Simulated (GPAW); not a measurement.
# Core-hole calculation of the Li K edge in LiMoO2 (R-3m), part 3 of 4

How does the Li K edge of LiMoO2 (R-3m) move when the bonds are compressed or stretched?

GPAW 26.7.0; X-ray absorption from dipole matrix elements to empty bands, plane-wave PAW LDA.

So far. Step 4 (Spectrum with XCH, Li atom 4): Main maxima below 24 eV (height): 2.3 eV (1.10), 7.5 eV (3.21), 11.8 eV (1.43) and 20.6 eV (0.35). A K edge sees empty p states on the absorber. Step 4 (Spectrum with XCH, Li atom 4): The total-energy difference is 56.90 eV. One term is added: -3.34 eV, since the hole is spin-paired here and a spin-polarised one costs that much less in the free atom (computed apart). The photon energy is then 53.56 eV. The tabulated edge of the element is 54.7 eV.

## 6. Spectrum with XCH, Li atom 4

Shorter bonds are expected to push antibonding states and scattering resonances up, and longer ones down; the cell is scaled to test that.

Changed against the first core-hole run: volume scale from 1 to 0.91; the field's mesh follows (5×5×5 to 6×6×6).

File xas.py:

```python
import numpy as np
from ase import Atoms
from ase.parallel import parprint, paropen
from gpaw import GPAW, PW, FermiDirac, Mixer, MixerDif, setup_paths
from gpaw.test import gen
setup_paths.insert(0, '.')
gen('Li', name='fch1s', xcname='LDA', corehole=(1, 0, 1), write_xml=True)
from gpaw.mpi import world
world.barrier()

atoms = Atoms('Mo4O8Li4',
    cell=[[5.36713417, 0, 0],
     [2.68356708, -4.64807454, 0],
     [2.68356708, 1.54935818, -5.18426806]],
    scaled_positions=[[0, 0, 0],
     [0, 0.5, 0],
     [0.5, 0, 0],
     [0.5, 0.5, 0],
     [0.50721358, 0.24639321, 0.73917963],
     [0.50721358, 0.74639321, 0.73917963],
     [0.00721358, 0.24639321, 0.73917963],
     [0.00721358, 0.74639321, 0.73917963],
     [0.49278642, 0.75360679, 0.26082037],
     [0.49278642, 0.25360679, 0.26082037],
     [0.99278642, 0.75360679, 0.26082037],
     [0.99278642, 0.25360679, 0.26082037],
     [0, 0.5, 0.5],
     [0, 0, 0.5],
     [0.5, 0.5, 0.5],
     [0.5, 0, 0.5]],
    pbc=True)
atoms.calc = calc = GPAW(legacy_gpaw=True, mode=PW(500, force_complex_dtype=True), xc='LDA', setups={12: 'fch1s'},
    kpts={'size': (6, 6, 6), 'gamma': True}, occupations=FermiDirac(0.1),
    charge=-1, mixer=Mixer(0.1, 5, 50), maxiter=150,
    convergence={'density': 0.0001, 'eigenstates': 1e-6}, txt='scf.txt')
energy = atoms.get_potential_energy() + calc.get_reference_energy()
ef = calc.get_fermi_level()
out = dict(energy=energy, fermi=ef, forces=atoms.get_forces().tolist())
parprint(f'all-electron energy {energy:.4f} eV, Fermi level {ef:.4f} eV')
ev = np.array([[calc.get_eigenvalues(k, s) for k in range(len(calc.get_ibz_k_points()))] for s in range(calc.get_number_of_spins())])
out['homo'], out['lumo'], out['counts'] = ev[ev < ef].max(), ev[ev > ef].min(), sorted(set((ev < ef).sum((0, 2)).tolist()))
out['filled'] = (ev[:, 0] < ef).sum(1).tolist()

from ase.units import Ha
from gpaw.xas import dipole_matrix_elements
nb = int(calc.get_number_of_electrons() / 2) + 100
top, nb = nb, nb + 8 + nb // 12
nscf = calc.fixed_density(kpts={'size': (7, 7, 7), 'gamma': True}, nbands=nb,
    convergence={'bands': top, 'eigenstates': 5e-3}, maxiter=60, txt='nscf.txt')
cell = atoms.cell.array
ops = [cell.T @ U.T @ np.linalg.inv(cell.T) for U in nscf.wfs.kd.symmetry.op_scc]
E = np.arange(-6, 34, 0.1)
fwhm = np.interp(E, [4, 25], [0.9, 3.5])
Y, X, zero, highest = 0, 0, 1e9, 1e9
for spin in range(nscf.get_number_of_spins()):
    wfs = nscf.wfs
    mine = wfs.bd.get_slice()  # this rank's bands
    A = dipole_matrix_elements(wfs.setups[12])
    eps = np.zeros((wfs.kd.nibzkpts, nb))
    d = np.zeros((3, A.shape[1], wfs.kd.nibzkpts, nb), complex)
    for kpt in wfs.kpt_u:
        if kpt.s == spin and 12 in kpt.P_ani:
            eps[kpt.k, mine] = kpt.eps_n * Ha
            d[:, :, kpt.k, mine] = (kpt.weight * wfs.nspins / 2) ** 0.5 * np.inner(A, kpt.P_ani[12])
    world.sum(eps)
    world.sum(d)
    T = np.einsum('amkn,bmkn->abkn', d, d.conj()).real
    T = sum(np.einsum('ai,ijkn,bj->abkn', R, T, R) for R in ops) / len(ops)
    empty = eps > ef
    zero, highest = min(zero, eps[empty].min()), min(highest, eps[:, top - 1].min())
    lines = [(eps, T, empty)] if spin == 0 else lines + [(eps, T, empty)]
for eps, T, empty in lines:
    f = np.einsum('aakn->akn', T).reshape(3, -1)
    x = eps.ravel() - zero
    w = np.interp(x, E, fwhm) / 2.35482
    g = np.exp(-0.5 * ((E[:, None] - x) / w) ** 2) / (w * (2 * np.pi) ** 0.5)
    Y = Y + (f * empty.ravel()) @ g.T
    X = X + (f * ~empty.ravel()) @ g.T
out.update(E=E.round(2).tolist(), xas=Y.tolist(), xes=X.tolist(), zero=zero, valid=highest - zero, nk=len(eps), nb=nb)
for i in range(0, len(E), 10):
    parprint(f'{E[i]:7.2f}', *(f'{v:10.3e}' for v in Y[:, i]))
import json
with paropen('out.json', 'w') as f:
    json.dump(out, f)
```

Launch:

```
$ OMP_NUM_THREADS=1 mpirun -n 4 gpaw python xas.py
```

Numbers of over 12 decimals in the logs are rounded to 6 here.

What it wrote:

```text
Input parameters:
  charge: -1
  convergence: {density: 0.0001,
                eigenstates: 1e-06}
  kpts: {gamma: True,
         size: (6, 6, 6)}
  maxiter: 150
  mixer: {backend: pulay,
          beta: 0.1,
          method: separate,
          nmaxold: 5,
          weight: 50}
  mode: {ecut: 500.0,
         force_complex_dtype: True,
         name: pw}
  occupations: {fixmagmom: False,
[...]
*p    :     0.626952
*d    :     0.000000
--------------------------------

Diagonalizing with gridspacing h=0.050

state   all-electron     PAW
-------------------------------
2s:      -0.451969    -0.451984
2p:      -0.373048    -0.373160
*d:                   -0.093511
*f:                   -0.020693
-------------------------------
all-electron energy -457178.5927 eV, Fermi level 11.8139 eV
[...]
32.00  1.594e-03  1.594e-03  8.452e-04
  33.00  1.374e-03  1.374e-03  7.433e-04
[key lines of the parts left out:]
Converged after 15 iterations.
Dipole moment: (0.000000, 0.000000, 0.000000) |e|*Ang
Free energy:   -145.079363
Fermi level: 11.81394
```

The job ended after 11 min (4 MPI ranks of Arm Neoverse V1, shared host; peak memory 1.1 GiB).

```
E (eV)  first run  this run
  -2.0       0.00      0.00
  -1.0       0.00      0.00
   0.0       0.03      0.03
   1.0       0.08      0.06
   2.0       0.97      0.55
   3.0       0.58      0.97
   4.0       0.29      0.32
   5.0       1.49      0.72
   6.0       2.92      2.44
   7.0       3.07      2.93
   8.0       2.91      2.86
   9.0       1.21      2.12
  10.0       0.75      0.89
  11.0       1.12      0.77
  12.0       1.42      1.26
  13.0       0.85      1.29
  14.0       0.48      0.72
  15.0       0.40      0.47
  16.0       0.32      0.40
  17.0       0.29      0.33
  18.0       0.30      0.30
  19.0       0.33      0.31
  20.0       0.35      0.31
  21.0       0.35      0.32
  22.0       0.33      0.31
  23.0       0.30      0.29
  24.0       0.28      0.27
  25.0       0.28      0.27
  26.0       0.32      0.27
  27.0       0.38      0.28
  28.0       0.45      0.32
  29.0       0.49      0.38
  30.0       0.48      0.43
  31.0       0.43      0.46
  32.0       0.36      0.43
```

The scaled spectrum changes by 25 % r.m.s. A shift of +0.4 eV leaves 9 %. Another feature, at 6.7 eV (3.00), becomes the highest below 16 eV; the one at 7.5 eV (3.21) is now at 8.1 eV (2.87).

The photon energy of the zero moves by -0.14 eV.

## 7. Reference energy of the supercell

The cell and mesh change for the next run, so it gets a reference energy of its own.

The cell differs from the one that the last finished run ended in (a 5.367 → 5.593 Å, b 5.367 → 5.593 Å, c 6.040 → 6.294 Å).

File scf.py:

```python
import numpy as np
from ase import Atoms
from ase.parallel import parprint, paropen
from gpaw import GPAW, PW, FermiDirac, Mixer, MixerDif, setup_paths
from gpaw.test import gen
setup_paths.insert(0, '.')
gen('Li', name='nch1s', xcname='LDA', corehole=(1, 0, 0), write_xml=True)
from gpaw.mpi import world
world.barrier()

atoms = Atoms('Mo4O8Li4',
    cell=[[5.59338091, 0, 0],
     [2.79669046, -4.84400997, 0],
     [2.79669046, 1.61466999, -5.40280625]],
    scaled_positions=[[0, 0, 0],
     [0, 0.5, 0],
     [0.5, 0, 0],
     [0.5, 0.5, 0],
     [0.50721358, 0.24639321, 0.73917963],
     [0.50721358, 0.74639321, 0.73917963],
     [0.00721358, 0.24639321, 0.73917963],
     [0.00721358, 0.74639321, 0.73917963],
     [0.49278642, 0.75360679, 0.26082037],
     [0.49278642, 0.25360679, 0.26082037],
     [0.99278642, 0.75360679, 0.26082037],
     [0.99278642, 0.25360679, 0.26082037],
     [0, 0.5, 0.5],
     [0, 0, 0.5],
     [0.5, 0.5, 0.5],
     [0.5, 0, 0.5]],
    pbc=True)
atoms.calc = calc = GPAW(legacy_gpaw=True, mode=PW(500, force_complex_dtype=True), xc='LDA', setups={12: 'nch1s'},
    kpts={'size': (5, 5, 5), 'gamma': True}, occupations=FermiDirac(0.1),
    charge=0, mixer=Mixer(0.1, 5, 50), maxiter=150,
    convergence={'density': 0.0001, 'eigenstates': 1e-6}, txt='scf.txt')
energy = atoms.get_potential_energy() + calc.get_reference_energy()
ef = calc.get_fermi_level()
out = dict(energy=energy, fermi=ef, forces=atoms.get_forces().tolist())
parprint(f'all-electron energy {energy:.4f} eV, Fermi level {ef:.4f} eV')
ev = np.array([[calc.get_eigenvalues(k, s) for k in range(len(calc.get_ibz_k_points()))] for s in range(calc.get_number_of_spins())])
out['homo'], out['lumo'], out['counts'] = ev[ev < ef].max(), ev[ev > ef].min(), sorted(set((ev < ef).sum((0, 2)).tolist()))
out['filled'] = (ev[:, 0] < ef).sum(1).tolist()
import json
with paropen('out.json', 'w') as f:
    json.dump(out, f)
```

Launch:

```
$ OMP_NUM_THREADS=1 mpirun -n 4 gpaw python scf.py
```

What it wrote:

```text
Input parameters:
  convergence: {density: 0.0001,
                eigenstates: 1e-06}
  kpts: {gamma: True,
         size: (5, 5, 5)}
  maxiter: 150
  mixer: {backend: pulay,
          beta: 0.1,
          method: separate,
          nmaxold: 5,
          weight: 50}
  mode: {ecut: 500.0,
         force_complex_dtype: True,
         name: pw}
  occupations: {fixmagmom: False,
                name: fermi-dirac,
[...]
2s(1) :    -0.105610     0.995217
*s    :     0.894390
2p(0) :    -0.041382     0.995581
*p    :     0.958618
*d    :     0.000000
--------------------------------

Diagonalizing with gridspacing h=0.050

state   all-electron     PAW
-------------------------------
2s:      -0.105610    -0.105589
2p:      -0.041382    -0.041286
*d:                    0.026692
*f:                    0.061621
-------------------------------
all-electron energy -457235.0910 eV, Fermi level 9.1842 eV
[key lines of the parts left out:]
Converged after 17 iterations.
Dipole moment: (-0.000000, -0.000000, 0.000000) |e|*Ang
Free energy:   -134.211486
Fermi level: 9.18422
```

Elapsed: 2.7 min, on 4 MPI ranks; peak memory 0.39 GiB.

Reference energy: -457235.091 eV with the cores included.

## 8. Spectrum with XCH, Li atom 4

Shorter bonds are expected to push antibonding states and scattering resonances up, and longer ones down; the cell is scaled to test that.

Changed against the first core-hole run: volume scale from 1 to 1.03.

xas.py, as its differences from that of step 6:

```diff
@@ -11,5 +11,5 @@
 atoms = Atoms('Mo4O8Li4',
-    cell=[[5.36713417, 0, 0],
-     [2.68356708, -4.64807454, 0],
-     [2.68356708, 1.54935818, -5.18426806]],
+    cell=[[5.59338091, 0, 0],
+     [2.79669046, -4.84400997, 0],
+     [2.79669046, 1.61466999, -5.40280625]],
     scaled_positions=[[0, 0, 0],
@@ -32,3 +32,3 @@
 atoms.calc = calc = GPAW(legacy_gpaw=True, mode=PW(500, force_complex_dtype=True), xc='LDA', setups={12: 'fch1s'},
-    kpts={'size': (6, 6, 6), 'gamma': True}, occupations=FermiDirac(0.1),
+    kpts={'size': (5, 5, 5), 'gamma': True}, occupations=FermiDirac(0.1),
     charge=-1, mixer=Mixer(0.1, 5, 50), maxiter=150,
@@ -45,3 +45,3 @@
 from gpaw.xas import dipole_matrix_elements
-nb = int(calc.get_number_of_electrons() / 2) + 100
+nb = int(calc.get_number_of_electrons() / 2) + 110
 top, nb = nb, nb + 8 + nb // 12
```

Launch:

```
$ OMP_NUM_THREADS=1 mpirun -n 4 gpaw python xas.py
```

What it wrote:

```text
Input parameters:
  charge: -1
  convergence: {density: 0.0001,
                eigenstates: 1e-06}
  kpts: {gamma: True,
         size: (5, 5, 5)}
  maxiter: 150
  mixer: {backend: pulay,
          beta: 0.1,
          method: separate,
          nmaxold: 5,
          weight: 50}
  mode: {ecut: 500.0,
         force_complex_dtype: True,
         name: pw}
  occupations: {fixmagmom: False,
[...]
*p    :     0.626952
*d    :     0.000000
--------------------------------

Diagonalizing with gridspacing h=0.050

state   all-electron     PAW
-------------------------------
2s:      -0.451969    -0.451984
2p:      -0.373048    -0.373160
*d:                   -0.093511
*f:                   -0.020693
-------------------------------
all-electron energy -457178.1615 eV, Fermi level 9.9184 eV
[...]
32.00  1.181e-03  1.181e-03  8.512e-04
  33.00  9.704e-04  9.704e-04  9.039e-04
[key lines of the parts left out:]
Converged after 17 iterations.
Dipole moment: (-0.000000, -0.000000, 0.000000) |e|*Ang
Free energy:   -144.684338
Fermi level: 9.91841
```

Wall time 13 min (4 MPI ranks); peak memory 1.2 GiB; 53 min of CPU time.

```
E (eV)  first run  this run
  -2.0       0.00      0.00
  -1.0       0.00      0.00
   0.0       0.03      0.03
   1.0       0.08      0.10
   2.0       0.97      1.03
   3.0       0.58      0.47
   4.0       0.29      0.37
   5.0       1.49      1.74
   6.0       2.92      2.99
   7.0       3.07      3.21
   8.0       2.91      2.67
   9.0       1.21      1.04
  10.0       0.75      0.78
  11.0       1.12      1.24
  12.0       1.42      1.35
  13.0       0.85      0.72
  14.0       0.48      0.45
  15.0       0.40      0.37
  16.0       0.32      0.30
  17.0       0.29      0.29
  18.0       0.30      0.31
  19.0       0.33      0.34
  20.0       0.35      0.36
  21.0       0.35      0.36
  22.0       0.33      0.33
  23.0       0.30      0.30
  24.0       0.28      0.29
  25.0       0.28      0.30
  26.0       0.32      0.35
  27.0       0.38      0.42
  28.0       0.45      0.49
  29.0       0.49      0.51
  30.0       0.48      0.47
  31.0       0.43      0.41
  32.0       0.36      0.35
```

Against the first run the r.m.s. difference is 8 %. The highest intensity below 16 eV goes from 7.5 eV (3.21) to 7.4 eV (3.32).

The photon energy of the zero moves by +0.02 eV.

## 9. Reference energy of the supercell

The cell changes for the next run, so it gets a reference energy of its own.

The cell differs from the one that the last finished run ended in (a 5.593 → 5.700 Å, b 5.593 → 5.700 Å, c 6.294 → 6.414 Å).

scf.py, as its differences from that of step 7:

```diff
@@ -11,5 +11,5 @@
 atoms = Atoms('Mo4O8Li4',
-    cell=[[5.59338091, 0, 0],
-     [2.79669046, -4.84400997, 0],
-     [2.79669046, 1.61466999, -5.40280625]],
+    cell=[[5.69994704, 0, 0],
+     [2.84997352, -4.93629894, 0],
+     [2.84997352, 1.64543298, -5.50574151]],
     scaled_positions=[[0, 0, 0],
```

Launch:

```
$ OMP_NUM_THREADS=1 mpirun -n 4 gpaw python scf.py
```

What it wrote:

```text
Input parameters:
  convergence: {density: 0.0001,
                eigenstates: 1e-06}
  kpts: {gamma: True,
         size: (5, 5, 5)}
  maxiter: 150
  mixer: {backend: pulay,
          beta: 0.1,
          method: separate,
          nmaxold: 5,
          weight: 50}
  mode: {ecut: 500.0,
         force_complex_dtype: True,
         name: pw}
  occupations: {fixmagmom: False,
                name: fermi-dirac,
[...]
warnings.warn(
<dir> UserWarning: Using symmetrized grid: (35,35,35).

  warnings.warn('Using symmetrized grid: ({},{},{}).\n'.format(*N_c))
<dir> UserWarning: Using symmetrized grid: (35,35,35).

  warnings.warn('Using symmetrized grid: ({},{},{}).\n'.format(*N_c))
<dir> UserWarning: Using symmetrized grid: (35,35,35).

  warnings.warn('Using symmetrized grid: ({},{},{}).\n'.format(*N_c))
all-electron energy -457233.9602 eV, Fermi level 8.3946 eV
[key lines of the parts left out:]
Converged after 16 iterations.
Dipole moment: (0.000000, -0.000000, -0.000000) |e|*Ang
Free energy:   -133.086361
Fermi level: 8.39465
```

Wall time 2.1 min (4 MPI ranks); peak memory 0.38 GiB; 8.3 min of CPU time.

Reference energy: -457233.960 eV with the cores included.

(Continued in part 4 of 4.)

[Banner, clock and machine lines of the logs are left out without a mark of their own.]

[Logs are printed without paths, hosts, clocks, repeated set-up lines and the standing remarks that a program may print on its own settings, such as how far it seeks lower states.]

[Hosts, paths, dates, database ids (printed as entryN), source tags and the programs' standing remarks are cut or masked in the printed files.]

[Lists of maxima count a maximum above −3 eV only where it reaches 4 % of the highest in the window and stands out from its surroundings by 2 % of it (1.5 % where it reaches 55 %); shoulders and weaker maxima are passed over, and of the rest the first, up to two pre-edge ones and the few strongest are named.]
